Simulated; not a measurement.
An input for the program (Sr2Ta2O7 (Cmcm)):

```yaml
crystal:
  lattice:
    - [1.98040119, -13.6865885, 0.0]
    - [1.98040119, 13.6865885, 0.0]
    - [0.0, 0.0, 5.7114251]
  atoms:
    - { symbol: Sr, position: [0.28630084, 0.71369916, 0.75] }
    - { symbol: Sr, position: [0.71369916, 0.28630084, 0.25] }
    - { symbol: Sr, position: [0.44684556, 0.55315444, 0.25] }
    - { symbol: Sr, position: [0.55315444, 0.44684556, 0.75] }
    - { symbol: Ta, position: [0.84052799, 0.15947201, 0.25] }
    - { symbol: Ta, position: [0.15947201, 0.84052799, 0.75] }
    - { symbol: Ta, position: [0.94508996, 0.05491004, 0.75] }
    - { symbol: Ta, position: [0.05491004, 0.94508996, 0.25] }
    - { symbol: O, position: [0.0, 0.0, 0.0] }
    - { symbol: O, position: [0.0, 0.0, 0.5] }
    - { symbol: O, position: [0.54672489, 0.45327511, 0.25] }
    - { symbol: O, position: [0.45327511, 0.54672489, 0.75] }
    - { symbol: O, position: [0.90089705, 0.09910295, 0.0081092] }
    - { symbol: O, position: [0.09910295, 0.90089705, 0.9918908] }
    - { symbol: O, position: [0.09910295, 0.90089705, 0.5081092] }
    - { symbol: O, position: [0.90089705, 0.09910295, 0.4918908] }
    - { symbol: O, position: [0.79384552, 0.20615448, 0.48829209] }
    - { symbol: O, position: [0.20615448, 0.79384552, 0.51170791] }
    - { symbol: O, position: [0.20615448, 0.79384552, 0.98829209] }
    - { symbol: O, position: [0.79384552, 0.20615448, 0.01170791] }
    - { symbol: O, position: [0.35098329, 0.64901671, 0.25] }
    - { symbol: O, position: [0.64901671, 0.35098329, 0.75] }
kpoints:
  mp_grid: { grid: [4, 4, 2] }
  band_path:
    path:
      - [0.0, 0.0, 0.0]
      - [-0.5, 0.5, 0.0]
      - [-0.25523427, 0.74476573, 0.0]
      - [0.25523427, 0.25523427, 0.0]
      - [0.0, 0.0, 0.5]
      - [0.25523427, 0.25523427, 0.5]
      - [-0.25523427, 0.74476573, 0.5]
      - [-0.5, 0.5, 0.5]
    npoints: 1
hamiltonian:
  xc: hse06
scf:
  occupations: { method: fixed }
  n_extra_bands: 22
magnetization:
  noncollinear: true
  spin_orbit: true
output:
  eigenvalues: true
```

```sh
dft run input.yaml --threads 24 --pin off --max-ram 82944MiB --backend cuda --events-out ev --progress --plain --runs-dir out --devices 1 --max-vram 78GiB
```

Q: How long will it take on 1 × NVIDIA GB200 (shared by 2 runs) with 24 threads of Arm Neoverse V2, shared host, and how much memory?

It took 63 s; on shared hardware allow 32 s to 2.1 min. Peak host memory was 7.5 GiB. The sizes that set the cost: 6073 plane waves a state, 14 irreducible k points and 20 SCF cycles.

Exact exchange couples every pair of k points and filled bands, so it costs far more than a semilocal run.

[Paths, hosts, dates, memory and timing lines, banners, echoed tables and standing remarks are left out of the program output.]

[Logs are printed without paths, hosts, clocks, repeated set-up lines and the standing remarks that a program may print on its own settings, such as how far it seeks lower states.]

[Runs of the session that timed out or met a known fault of the program may be left out.]

[Cells called generated may have been cut or substituted from an entry of the Crystallography Open Database or the Materials Project.]

[Hosts, paths, dates, database ids (printed as entryN), source tags and the programs' standing remarks are cut or masked in the printed files.]
